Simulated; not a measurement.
# Cost against accuracy in the optics of ZnH2SO (model structure)

How far do the settings move the optical read-outs of ZnH2SO (model structure)? The structure is a model built here, which may or may not match a known phase.

Program: an electronic-structure code. Level of theory: DFT, PBE, plane-wave PAW, default files, scalar-relativistic, independent-particle optical response without local fields. Results are calculated unless marked as measured.

**1. Starting point**

The cell holds 5 atoms: 1 Zn, 1 S, 1 O and 2 H. Its edges and angles: a = 3.584 Å, b = 3.584 Å, c = 32.568 Å, α = 90.0°, β = 90.0°, γ = 62.1°. The O of the upper face replaced by S in a single layer of ZnH2O2. Vacuum lies along c. The height across the vacuum is the one that the program set for its solve, not the one typed.

**2. Relaxation**

Spectra hang on bond lengths, so the cell is first brought to its minimum.

This step: DFT, PBE, plane-wave PAW, default files, scalar-relativistic, relaxation.

Input file input.yaml:

```yaml
crystal:
  lattice:
    - [3.58413765, 0.0, 0.0]
    - [1.6791978, 3.16643924, 0.0]
    - [0.0, 0.0, 19.94594595]
  atoms:
    - { symbol: Zn, position: [0.0, 0.0, 0.5] }
    - { symbol: S, position: [0.74066702, 0.64137302, 0.56031718] }
    - { symbol: O, position: [0.35862698, 0.25933298, 0.43968282] }
    - { symbol: H, position: [0.46454959, 0.12078159, 0.39009682] }
    - { symbol: H, position: [0.87921841, 0.53545041, 0.60990318] }
  periodic: [true, true, false]
kpoints:
  mp_grid: { grid: [8, 8, 1] }
scf:
  occupations: { method: fermi_dirac, width: 0.05 }
hamiltonian:
  xc: pbe
  pseudopotentials: { kind: paw }
output:
  forces: true
  stress: true
relax:
  f_tol: 0.02
  max_steps: 50
  cell: {}
```

Started as:

```console
dft run input.yaml --threads 4 --pin off --max-ram 8192MiB --backend cpu --events-out ev --progress --plain --runs-dir out
```

Numbers of over 12 decimals in the logs are rounded to 6 here.

The program printed:

```text
[...]
cell:  # Å, volume = 434.8411 Å³
    - [3.380253, -0.783639, 0]
    - [0.891364, 3.743235, 0]
    - [0, 0, 32.568492]
  atoms:
    - { symbol: Zn, position: [-0.165168, 0.157349, 0.302641] }
    - { symbol: S, position: [0.790417, 0.651523, 0.343710] }
    - { symbol: O, position: [0.333185, 0.153298, 0.271115] }
    - { symbol: H, position: [0.333518, -0.049983, 0.253403] }
    - { symbol: H, position: [1.151109, 0.644750, 0.360208] }
[key lines of the parts left out:]
SCF converged after 7 iterations
Free energy (F): -4821.527704 eV
Fermi energy:    -4.324369 eV
P = ½ c Tr σ = 0.0142 N/m
```

Wall time 97 s (4 threads of Intel Xeon Platinum 8488C (Sapphire Rapids), shared host); peak memory 0.84 GiB.

With the open boundary the program solves in a cell lengthened to 32.6 Å along the normal; volumes below are of that cell.

Step by step (22 of 26):

| step | energy less that of the first step (eV) | largest force component (eV/Å) | volume (Å³) |
| --- | --- | --- | --- |
| 1 | 0.0000 | 11.8828 | 369.62 |
| 2 | -1.4552 | 3.8413 | 376.31 |
| 3 | -1.7779 | 0.7003 | 377.04 |
| 5 | -2.0340 | 0.6591 | 379.44 |
| 6 | -2.1437 | 1.1775 | 382.04 |
| 7 | -2.2498 | 0.6748 | 387.88 |
| 8 | -2.3255 | 0.1497 | 391.90 |
| 9 | -2.3449 | 0.1682 | 393.14 |
| 11 | -2.3557 | 0.0369 | 395.64 |
| 12 | -2.3559 | 0.0091 | 396.00 |
| 13* | -2.4208 | 0.0134 | 396.00 |
| 14 | -2.4446 | 0.3520 | 404.03 |
| 15 | -2.4740 | 0.2067 | 414.39 |
| 16 | -2.4831 | 0.1196 | 424.24 |
| 18 | -2.4838 | 0.0069 | 424.88 |
| 19* | -2.5171 | 0.0076 | 424.88 |
| 20 | -2.5238 | 0.0075 | 428.81 |
| 21 | -2.5264 | 0.0761 | 435.61 |
| 22 | -2.5270 | 0.0100 | 434.75 |
| 24 | -2.5336 | 0.0039 | 434.58 |
| 25 | -2.5337 | 0.0105 | 434.84 |
| 26* | -2.5337 | 0.0105 | 434.84 |

Relaxation steps marked * repeat the geometry before them on a plane-wave basis chosen anew for their cell, so energy and pressure can jump there. Other such steps can lie between the rows shown.

| cell as run | before | after | change |
| --- | --- | --- | --- |
| a (Å) | 3.584 | 3.470 | -3.2 % |
| b (Å) | 3.584 | 3.848 | +7.4 % |
| γ (°) | 62.06 | 89.66 | +44.5 % |

The atoms that moved most (Å, along periodic axes as changes of fractional coordinates times the final cell, across vacuum about the mean position):

| atom | dx | dy | dz | length |
| --- | --- | --- | --- | --- |
| H5 | 1.016 | 0.196 | -0.434 | 1.122 |
| H4 | -0.595 | -0.537 | 0.472 | 0.930 |
| Zn1 | -0.418 | 0.718 | -0.116 | 0.839 |
| O3 | -0.181 | -0.377 | 0.060 | 0.422 |
| S2 | 0.177 | -0.001 | 0.018 | 0.178 |

Final coordinates:

```cif
data_structure
_symmetry_space_group_name_H-M 'P 1'
_symmetry_Int_Tables_number 1
_cell_length_a 3.4699
_cell_length_b 3.8479
_cell_length_c 32.5685
_cell_angle_alpha 90.000
_cell_angle_beta 90.000
_cell_angle_gamma 89.658
_cell_volume 434.84
loop_
_atom_site_label
_atom_site_type_symbol
_atom_site_fract_x
_atom_site_fract_y
_atom_site_fract_z
_atom_site_occupancy
Zn1 Zn 0.83483 0.15735 0.30264 1
S2 S 0.79042 0.65152 0.34371 1
O3 O 0.33319 0.15330 0.27112 1
H4 H 0.33352 0.95002 0.25340 1
H5 H 0.15111 0.64475 0.36021 1
```

The relaxation ends with a largest force component of 0.010 eV/Å.

**3. Spectrum**

With the density converged, the vertical transitions are summed over the zone.

This step: DFT, PBE, plane-wave PAW, default files, scalar-relativistic, independent-particle optical response without local fields.

Input file input.yaml:

```yaml
crystal:
  lattice:
    - [3.3802530803, -0.7836385552, 0.0]
    - [0.8913635515, 3.7432354178, 0.0]
    - [0.0, 0.0, 32.5684915521]
  atoms:
    - { symbol: Zn, position: [-0.1651681101, 0.1573493059, 0.3026406045] }
    - { symbol: S, position: [0.7904173487, 0.6515226111, 0.3437098088] }
    - { symbol: O, position: [0.3331851651, 0.1532984694, 0.2711150618] }
    - { symbol: H, position: [0.3335181656, -0.049982884, 0.2534030947] }
    - { symbol: H, position: [1.1511094308, 0.6447504976, 0.3602083239] }
  periodic: [true, true, false]
kpoints:
  mp_grid: { grid: [8, 7, 1] }
scf:
  occupations: { method: fixed }
hamiltonian:
  xc: pbe
  pseudopotentials: { kind: paw }
output:
  optics:
    e_range: [0, 10]
    de: 0.05
    sigma: 0.15
    nscf_kmesh: { grid: [12, 10, 1] }
    bands: { spectra_wanted_up_to: 10 }
```

The program printed:

```text
[...]
Crystal: 5 atoms, lattice volume = 434.841 Å³
Basis set: ecut = 420 eV, 8543 PW (Γ)
Bands: 18, of which v1, the nominal top of the filled ones, is band 13 counted from 1 (12 counted from 0)
[...]
k-points: 29 of 56 (time reversal used)
[...]
SCF 1 converged in 11 iterations: F = -4821.527785 eV  dr2 = 3.02e-12
[...]
SCF converged after 11 iterations
Free energy (F): -4821.527785 eV
[...]
Fermi energy:    -6.002965 eV
[...]
(head of the table of spectra)
# eps_inf(xx yy zz) = 1.480073 1.482596 1.379625
# eps_inf_bands = all
# eps_inf_summed_bands(xx yy zz) = 1.452244 1.453157 1.349365
# eps_inf_completed(xx yy zz) = 1.480073 1.482596 1.379625
# k_sum = mesh_cells
# eps2_relative_error = 0.0008
# eps_inf_relative_error = 0.0053
# f_sum_n_eff(xx yy zz) = 10.060724 9.974275 9.788702 of n_electrons = 26.000000
# f_sum_n_eff_momentum_only(xx yy zz) = 11.436633 11.001188 10.856666
# n_bands = 43
# n_bands_set_by = photon_energy
# valid_up_to_ev = 13.658712
# evaluated_top_ev = 35.300000
# all_electron_strengths = true
# band_completion = completed
# lanczos_steps = 10
# wanted_up_to_ev = 10.000000
# change_inside_cells = 0.0007 (estimated)
```

Elapsed: 51 s, on 4 threads; peak memory 1.8 GiB; 3.3 min of CPU time.

This step gave:

| Quantity | Value |
| --- | --- |
| static polarisability along x | 1.244 Å |
| onset (0.5 % absorbance, or the direct gap if higher) | 3.432 eV |
| strongest absorbance peak | 7.323 eV |
| peak absorbance | 10.55 % |
| least direct gap on the mesh | 3.296 eV |
| bands summed | 43 |
| spectra valid up to | 13.66 eV |
| program's estimate of the k-sum error in Im epsilon | 0.08 % |
| electrons in the f-sum | 10.06 |

The absorbance of the free sheet has structure finer than the step of the table below, so its rows give means over 0.25 eV, whole bins alone (the curve runs from 0 to 10 eV). Peaks (eV: height): E ∥ x 5.500: 10.4, 7.300: 10.5, 7.900: 8.65; E ∥ y 5.850: 7.63, 7.850: 8.33, 9.800: 9.62.

The absorbance of the free sheet by photon energy; means over each step:

| photon energy (eV) | E ∥ x (%) | E ∥ y (%) |
| --- | --- | --- |
| 2.75 | 0 | 0 |
| 3.00 | 0.00600 | 0.00700 |
| 3.25 | 0.197 | 0.232 |
| 3.50 | 0.559 | 0.823 |
| 3.75 | 0.691 | 1.46 |
| 4.00 | 0.659 | 1.60 |
| 4.25 | 0.764 | 1.71 |
| 4.50 | 1.36 | 2.07 |
| 4.75 | 1.64 | 3.58 |
| 5.00 | 2.49 | 6.36 |
| 5.25 | 6.39 | 7.01 |
| 5.50 | 9.96 | 7.09 |
| 5.75 | 8.41 | 7.41 |
| 6.00 | 7.64 | 6.79 |
| 6.25 | 7.07 | 6.03 |
| 6.50 | 6.31 | 6.84 |
| 6.75 | 6.07 | 6.35 |
| 7.00 | 7.42 | 6.27 |
| 7.25 | 9.97 | 6.83 |
| 7.50 | 9.09 | 6.67 |
| 7.75 | 7.59 | 7.69 |
| 8.00 | 8.31 | 7.20 |
| 8.25 | 7.95 | 5.78 |
| 8.50 | 7.85 | 5.90 |
| 8.75 | 7.28 | 5.32 |
| 9.00 | 7.13 | 5.95 |
| 9.25 | 6.87 | 6.51 |
| 9.50 | 7.09 | 7.35 |
| 9.75 | 7.70 | 9.04 |

**4. Uniaxial strain, x +2.0 %**

How does the response follow a deformation of the cell?

Edit input.yaml of step 3 so:

```diff
@@ -2,4 +2,4 @@
   lattice:
-    - [3.3802530803, -0.7836385552, 0.0]
-    - [0.8913635515, 3.7432354178, 0.0]
+    - [3.4478581419, -0.7836385552, 0.0]
+    - [0.9091908225, 3.7432354178, 0.0]
     - [0.0, 0.0, 32.5684915521]
@@ -24,3 +24,3 @@
     sigma: 0.15
-    nscf_kmesh: { grid: [12, 10, 1] }
+    nscf_kmesh: { grid: [10, 10, 1] }
     bands: { spectra_wanted_up_to: 10 }
```

The program printed:

```text
[...]
Crystal: 5 atoms, lattice volume = 443.538 Å³
Basis set: ecut = 420 eV, 8683 PW (Γ)
Bands: 18, of which v1, the nominal top of the filled ones, is band 13 counted from 1 (12 counted from 0)
[...]
k-points: 29 of 56 (time reversal used)
[...]
SCF 1 converged in 11 iterations: F = -4821.512534 eV  dr2 = 3.47e-12
[...]
SCF converged after 11 iterations
Free energy (F): -4821.512534 eV
[...]
Fermi energy:    -6.082690 eV
[...]
(head of the table of spectra)
# eps_inf(xx yy zz) = 1.483211 1.477145 1.377233
# eps_inf_bands = all
# eps_inf_summed_bands(xx yy zz) = 1.455618 1.447744 1.347126
# eps_inf_completed(xx yy zz) = 1.483211 1.477145 1.377233
# k_sum = mesh_cells
# eps2_relative_error = 0.0007
# eps_inf_relative_error = 0.0053
# f_sum_n_eff(xx yy zz) = 10.033992 9.930171 9.738502 of n_electrons = 26.000000
# f_sum_n_eff_momentum_only(xx yy zz) = 11.422570 10.963008 10.812461
# n_bands = 43
# n_bands_set_by = photon_energy
# valid_up_to_ev = 13.651471
# evaluated_top_ev = 35.550000
# all_electron_strengths = true
# band_completion = completed
# lanczos_steps = 10
# wanted_up_to_ev = 10.000000
# change_inside_cells = 0.0007 (estimated)
```

The job ended after 44 s (4 threads; peak memory 1.6 GiB; 2.9 min of CPU time).

Read-outs, printed or worked out from the files:

| Item | Value |
| --- | --- |
| static polarisability along x | 1.252 Å |
| onset (0.5 % absorbance, or the direct gap if higher) | 3.481 eV |
| strongest absorbance peak | 7.333 eV |
| peak absorbance | 10.13 % |
| least direct gap on the mesh | 3.288 eV |
| spectra valid up to | 13.65 eV |
| program's estimate of the k-sum error in Im epsilon | 0.07 % |
| electrons in the f-sum | 10.03 |

The atoms keep their fractional positions in the strained cell; they aren't relaxed.

The runs together, line E ∥ x. Table of absorbance of the free sheet, E ∥ x by photon energy; read off at these points:

| photon energy (eV) | base run (%) | uniaxial strain, x +2.0 % (%) |
| --- | --- | --- |
| 2.750 | 0 | 0 |
| 3.000 | 0.00130 | 0.00142 |
| 3.250 | 0.176 | 0.165 |
| 3.500 | 0.568 | 0.520 |
| 3.750 | 0.703 | 0.766 |
| 4.000 | 0.655 | 0.742 |
| 4.250 | 0.715 | 0.926 |
| 4.500 | 1.41 | 1.7 |
| 4.750 | 1.62 | 1.85 |
| 5.000 | 2.33 | 3.45 |
| 5.250 | 6.27 | 8.48 |
| 5.350 | 8.88 | 9.33 |
| 5.500 | 10.4 | 8.25 |
| 5.750 | 8.24 | 8.02 |
| 6.000 | 7.64 | 7.83 |
| 6.250 | 7.08 | 6.88 |
| 6.500 | 6.27 | 6.78 |
| 6.750 | 6.03 | 6.26 |
| 7.000 | 7.25 | 6.83 |
| 7.250 | 10.3 | 9.70 |
| 7.300 | 10.5 | 10.1 |
| 7.350 | 10.5 | 10.1 |
| 7.500 | 9.19 | 8.61 |
| 7.750 | 7.28 | 8.17 |
| 7.900 | 8.65 | 8.80 |
| 8.000 | 8.36 | 8.90 |
| 8.250 | 7.92 | 7.92 |
| 8.500 | 7.90 | 7.34 |
| 8.750 | 7.24 | 6.91 |
| 9.000 | 7.15 | 6.64 |
| 9.250 | 6.80 | 6.62 |
| 9.500 | 7.09 | 7.08 |
| 9.750 | 7.75 | 8.26 |
| 10.000 | 8.09 | 8.19 |

The static polarisability goes from 1.24 to 1.25 Å, the least direct gap goes from 3.30 to 3.29 eV, the onset goes from 3.43 to 3.48 eV and the strongest peak hardly moves (7.323 to 7.333 eV), at about the same cost.

**5. Sum at the mesh points, 11×10×1**

Without k·p interpolation the sum runs over the mesh points alone, as most programs do it; it is cheaper and noisier.

Edit input.yaml of step 4 so:

```diff
@@ -2,4 +2,4 @@
   lattice:
-    - [3.4478581419, -0.7836385552, 0.0]
-    - [0.9091908225, 3.7432354178, 0.0]
+    - [3.3802530803, -0.7836385552, 0.0]
+    - [0.8913635515, 3.7432354178, 0.0]
     - [0.0, 0.0, 32.5684915521]
@@ -24,3 +24,4 @@
     sigma: 0.15
-    nscf_kmesh: { grid: [10, 10, 1] }
+    nscf_kmesh: { grid: [11, 10, 1] }
+    kdotp_interpolation: "off"
     bands: { spectra_wanted_up_to: 10 }
```

The program printed:

```text
[...]
Crystal: 5 atoms, lattice volume = 434.841 Å³
Basis set: ecut = 420 eV, 8543 PW (Γ)
Bands: 18, of which v1, the nominal top of the filled ones, is band 13 counted from 1 (12 counted from 0)
[...]
k-points: 29 of 56 (time reversal used)
[...]
SCF 1 converged in 11 iterations: F = -4821.527785 eV  dr2 = 3.02e-12
[...]
SCF converged after 11 iterations
Free energy (F): -4821.527785 eV
[...]
Fermi energy:    -6.002965 eV
[...]
(head of the table of spectra)
# eps_inf(xx yy zz) = 1.480272 1.482946 1.379609
# eps_inf_bands = all
# eps_inf_summed_bands(xx yy zz) = 1.452442 1.453504 1.349402
# eps_inf_completed(xx yy zz) = 1.480272 1.482946 1.379609
# k_sum = mesh_points (output.optics.kdotp_interpolation: off)
# eps_inf_relative_error = 0.0045
# f_sum_n_eff(xx yy zz) = 10.063097 9.980341 9.790980 of n_electrons = 26.000000
# f_sum_n_eff_momentum_only(xx yy zz) = 11.438795 11.012137 10.858484
# n_bands = 43
# n_bands_set_by = photon_energy
# valid_up_to_ev = 13.913034
# evaluated_top_ev = 35.250000
# all_electron_strengths = true
# band_completion = completed
# lanczos_steps = 9
# wanted_up_to_ev = 10.000000
```

The job ended after 30 s (4 threads; peak memory 1.5 GiB).

Read-outs, printed or worked out from the files:

* static polarisability along x: 1.245 Å
* least direct gap on the mesh: 3.296 eV
* spectra valid up to: 13.91 eV
* electrons in the f-sum: 10.06

The sum runs over mesh points 0.16 Å⁻¹ apart with no interpolation, so peaks are partly noise of the mesh and static values carry its error.

The absorbance of the free sheet, E ∥ x has structure finer than the step of the table below, so its rows give means over 0.25 eV, whole bins alone (the curve runs from 0 to 10 eV). Peaks (eV: height): base run 5.500: 10.4, 7.300: 10.5, 7.900: 8.65; sum at the mesh points, 11×10×1 5.400: 10.0, 5.950: 10.6, 7.350: 10.7, 7.900: 9.43, 8.350: 8.63, 9.750: 8.36.

The runs together, line E ∥ x. Absorbance of the free sheet, E ∥ x against photon energy; means over each step:

| photon energy (eV) | base run (%) | sum at the mesh points, 11×10×1 (%) |
| --- | --- | --- |
| 2.75 | 0 | 1.2e-5 |
| 3.00 | 0.00600 | 0.0120 |
| 3.25 | 0.197 | 0.201 |
| 3.50 | 0.559 | 0.595 |
| 3.75 | 0.691 | 0.649 |
| 4.00 | 0.659 | 0.657 |
| 4.25 | 0.764 | 0.807 |
| 4.50 | 1.36 | 1.23 |
| 4.75 | 1.64 | 1.83 |
| 5.00 | 2.49 | 2.68 |
| 5.25 | 6.39 | 6.83 |
| 5.50 | 9.96 | 8.79 |
| 5.75 | 8.41 | 7.58 |
| 6.00 | 7.64 | 9.51 |
| 6.25 | 7.07 | 7.11 |
| 6.50 | 6.31 | 5.43 |
| 6.75 | 6.07 | 6.42 |
| 7.00 | 7.42 | 7.19 |
| 7.25 | 9.97 | 10.0 |
| 7.50 | 9.09 | 9.27 |
| 7.75 | 7.59 | 7.10 |
| 8.00 | 8.31 | 8.55 |
| 8.25 | 7.95 | 8.03 |
| 8.50 | 7.85 | 7.93 |
| 8.75 | 7.28 | 7.68 |
| 9.00 | 7.13 | 6.94 |
| 9.25 | 6.87 | 6.09 |
| 9.50 | 7.09 | 7.00 |
| 9.75 | 7.70 | 8.05 |

The static polarisability stays at 1.24 Å and the least direct gap stays at 3.30 eV, in 60 % of the base run's time.

**6. Cost and result**

Times are for 4 threads of Intel Xeon Platinum 8488C (Sapphire Rapids), shared host. The series side by side:

| no. | run | static polarisability along x (Å) | least direct gap on the mesh (eV) | time | memory (GiB) |
| --- | --- | --- | --- | --- | --- |
| 1 | spectrum | 1.244 | 3.296 | 51 s | 1.8 |
| 2 | uniaxial strain, x +2.0 % | 1.252 | 3.288 | 44 s | 1.6 |
| 3 | sum at the mesh points, 11×10×1 (k not converged) | 1.245 | 3.296 | 30 s | 1.5 |

**7. Summary of results**

| Item | Value |
| --- | --- |
| static polarisability along x | 1.24 Å |
| onset (0.5 % absorbance, or the direct gap if higher) | 3.43 eV |
| strongest absorbance peak | 7.32 eV |
| peak absorbance | 10.6 % |

The static polarisability changes by under 1 % in “uniaxial strain, x +2.0 %” and “sum at the mesh points, 11×10×1”. In the base run the highest peak of the absorbance is 10.6 % of normally incident light, at 7.32 eV (E ∥ x, up to 10 eV). Excitons and phonon-assisted transitions are missing, and so are local fields; PBE gaps are as a rule too small, which pulls the onset down and the polarisability up. In the base run ε includes the program's bounded estimate of what the bands above those summed add. In the base run the cell is 32.6 Å high, and the in-plane polarisability is (ε − 1) times that height over 4π; a run in another cell uses its own height.

[Logs are printed without paths, hosts, clocks, repeated set-up lines and the standing remarks that a program may print on its own settings, such as how far it seeks lower states.]

[Hosts, paths, dates, database ids (printed as entryN), source tags and the programs' standing remarks are cut or masked in the printed files.]
